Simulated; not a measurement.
# Lattice dynamics of TaS2 (R3m)

Wanted: phonon frequencies of TaS2 (R3m) and what follows from them.

Calculated with an electronic-structure code; DFT PBEsol, scalar-relativistic, plane waves, PAW.

Report form: the programs' logs are mostly left out.

### Step 1. The structure

Symmetry: R3m, No. 160, trigonal system. Conventional cell: a = 3.338 Å, b = 3.338 Å, c = 18.985 Å, α = 90.00°, β = 90.00°, γ = 120.00°. Nearest to Ta lie 6 S at 2.47 Å. Nearest to S lie 3 Ta at 2.47 Å. Nearest to S lie 3 Ta at 2.47 Å. Farther neighbours and most contacts between anions are not listed.

### Step 2. Relaxation

Harmonic phonons are second derivatives at a point where the forces vanish, and they are wanted at zero stress, so atoms and cell are relaxed first.

input.yaml reads:

```yaml
crystal:
  lattice:
    - [1.6688130158, 0.9634896439, 6.328413583]
    - [-1.6688130158, 0.9634896439, 6.328413583]
    - [0.0, -1.9269792878, 6.328413583]
  atoms:
    - { symbol: Ta, position: [0.83325101, 0.83325101, 0.83325101] }
    - { symbol: S, position: [0.41819492, 0.41819492, 0.41819492] }
    - { symbol: S, position: [0.58155407, 0.58155407, 0.58155407] }
kpoints:
  mp_grid: { grid: [18, 18, 18] }
hamiltonian:
  xc: pbesol
scf:
  occupations: { method: gaussian, width: 0.1 }
output:
  forces: true
  stress: true
  eigenvalues: true
relax:
  adjacent_minimum: "off"
  f_tol: 0.005
  max_steps: 80
  cell: { stress_tol: 0.05 }
```

Started as:

```bash
dft run input.yaml --threads 8 --pin off --max-ram 14336MiB --backend cpu --events-out ev --progress --plain --runs-dir out
```

It took 60 s on 8 threads of Arm Neoverse V1, shared host; peak memory 1 GiB; 7.7 min of CPU time.

This run has no spin polarisation although its electron count is odd.

Relaxation path:

```csv
step,energy less that of the first step (eV),largest force component (eV/Å),pressure (GPa),volume (Å³)
1,0.0000,0.0827,-2.72,61.05
2,0.0358,0.3535,2.25,56.23
3,-0.0194,0.0671,-0.54,58.72
4,-0.0205,0.0179,-0.01,58.07
5,-0.0208,0.0105,0.10,57.74
6,-0.0208,0.0037,0.00,57.76
7*,-0.0204,0.0037,-0.01,57.76
```

Relaxation steps marked * repeat the geometry before them on a plane-wave basis chosen anew for their cell, so energy and pressure can jump there. Relaxation step 2 was tried and not accepted.

Forces are held to the 6 operations that the run works with; a distortion that breaks them can't arise in this run.

```csv
"conventional cell, symmetrised",before,after,change
a (Å),3.338,3.294,-1.3 %
b (Å),3.338,3.294,-1.3 %
c (Å),18.985,18.443,-2.9 %
volume (Å³/atom),20.35,19.25,-5.4 %
```

The atoms that moved most (Å, as changes of fractional coordinates times the final cell):

```csv
atom,dx,dy,dz,length
S2,0.000,0.000,-0.053,0.053
S3,0.000,0.000,0.052,0.052
```

Final coordinates:

```xyz
3
Lattice="1.6469 0.9508 6.1477 -1.6469 0.9508 6.1477 0.0000 -1.9017 6.1477" Properties=species:S:1:pos:R:3 pbc="T T T"
Ta    0.0000    0.0000   15.3685
S     0.0000    0.0000    7.6596
S     0.0000    0.0000   10.7781
```

Numbers from this step:

* pressure: -0.01128 GPa
* volume per atom: 19.25 Å³
* gap on the k-mesh: 0 eV

In this step the volume went from 20.35 to 19.25 Å³/atom.

### Step 3. Tight relaxation

Phonons need a cell at rest on their own settings, so the relaxation is repeated with tight tolerances on forces and stress, using the mesh and the filling of the phonon run that follows.

input.yaml reads:

```yaml
crystal:
  lattice:
    - [1.6468979763, 0.9508369899, 6.1476971222]
    - [-1.6468979763, 0.9508369899, 6.1476971222]
    - [0.0, -1.9016739799, 6.1476971222]
  atoms:
    - { symbol: Ta, position: [0.8332911572, 0.8332911572, 0.8332911572] }
    - { symbol: S, position: [0.4153091471, 0.4153091471, 0.4153091471] }
    - { symbol: S, position: [0.5843996958, 0.5843996958, 0.5843996958] }
kpoints:
  mp_grid: { grid: [18, 18, 18] }
hamiltonian:
  xc: pbesol
scf:
  occupations: { method: methfessel_paxton, width: 0.2 }
output:
  forces: true
  stress: true
  eigenvalues: true
relax:
  adjacent_minimum: "off"
  f_tol: 0.001
  max_steps: 60
  cell: { stress_tol: 0.01 }
```

Run time: 33 s. Hardware: 8 threads; peak memory 0.97 GiB; 4.3 min of CPU time.

Little changed from the start: no atom moved by 0.005 Å and no cell edge by 0.1 %.

Numbers from this step:

- pressure: 3.06e-4 GPa

The largest force component left is 0.81 meV/Å and the pressure is 0.000 GPa, within the tolerances set. The cell now holds 19.25 Å³/atom.

### Step 4. Linear response at the zone centre

The zone centre is the only wavevector solved here; it holds the modes that light can see, as far as symmetry allows. No field response is asked, since the mesh shows no gap.

input.yaml, the sections that differ from step 3:

```yaml
crystal:
  lattice:
    - [1.6467225611, 0.9507357139, 6.1469736344]
    - [-1.6467225611, 0.9507357139, 6.1469736344]
    - [0.0, -1.9014714279, 6.1469736344]
  atoms:
    - { symbol: Ta, position: [0.8332832662, 0.8332832662, 0.8332832662] }
    - { symbol: S, position: [0.4152943671, 0.4152943671, 0.4152943671] }
    - { symbol: S, position: [0.5844223668, 0.5844223668, 0.5844223668] }
output:
  eigenvalues: true
phonons:
  method: dfpt
# kpoints, hamiltonian, scf: as in step 3
# relax: removed
```

The job ended after 4.3 min (8 threads; peak memory 4.3 GiB).

Numbers from this step:

| Item | Value |
| --- | --- |
| sum-rule residual before enforcement | 2.44e-5 eV/Å² |
| point group | 3m |
| highest optical mode at the zone centre (no LO-TO term) | 393.4 cm⁻¹ |
| lowest optical zone-centre mode | 228.8 cm⁻¹ |

Patterns of degenerate modes are one choice out of their space. Modes at Γ, with each element's share of the kinetic energy:

```csv
mode,frequency (cm⁻¹),symmetry,Ta %,S %
1,0.0,acoustic,74,26
2,0.0,acoustic,74,26
3,0.0,acoustic,74,26
4,228.8,E,0,100
5,228.8,E,0,100
6,289.5,E,26,74
7,289.5,E,26,74
8,353.3,A1,26,74
9,393.4,A1,0,100
```

Displacements in mode 4 (228.8 cm⁻¹), the largest set to 1:
```
Ta1  0.00  0.00  0.00
S2   0.00  1.00  0.00
S3   0.00 -1.00  0.00
```

Displacements in mode 6 (289.5 cm⁻¹), the largest set to 1:
```
Ta1  0.00 -0.35  0.00
S2   0.00  1.00  0.00
S3   0.00  1.00  0.00
```

Before it was imposed, the acoustic sum rule was missed by 2.4e-5 eV/Å². Small misses are needed for a sound result but don't prove that mesh and cutoff are converged. The lowest optical mode is real, 229 cm⁻¹.

### Step 5. Summary of results

- space group after relaxation (within 0.01 Å): R3m
- volume per atom: 19.2 Å³
- electronic character: no gap on this mesh
- highest optical mode at the zone centre (no LO-TO term): 393 cm⁻¹
- lowest optical zone-centre mode: 229 cm⁻¹
- imaginary modes at Γ (the only wavevector solved): none

What this shows: The structure is stable against zone-centre distortions, since no mode there is imaginary; other wavevectors were not solved, so zone-boundary instabilities are untested. The optical modes at Γ span 229 to 393 cm⁻¹. No dispersion was computed. The highest mode in this list at Γ, 393.4 cm⁻¹, is mostly motion of S (100 % of the kinetic energy). With no gap, or one that is small against the smearing, the frequencies hang on the k mesh and the smearing, most of all near Kohn anomalies. The phonon runs are without spin polarisation, although the cell has an odd electron count. Spin-orbit coupling is left out, which can matter for the heavy elements here. These are harmonic frequencies at zero temperature: anharmonic shifts, linewidths and thermal expansion are left out.

[Logs are printed without paths, hosts, clocks, repeated set-up lines and the standing remarks that a program may print on its own settings, such as how far it seeks lower states.]

[Hosts, paths, dates, database ids (printed as entryN), source tags and the programs' standing remarks are cut or masked in the printed files.]
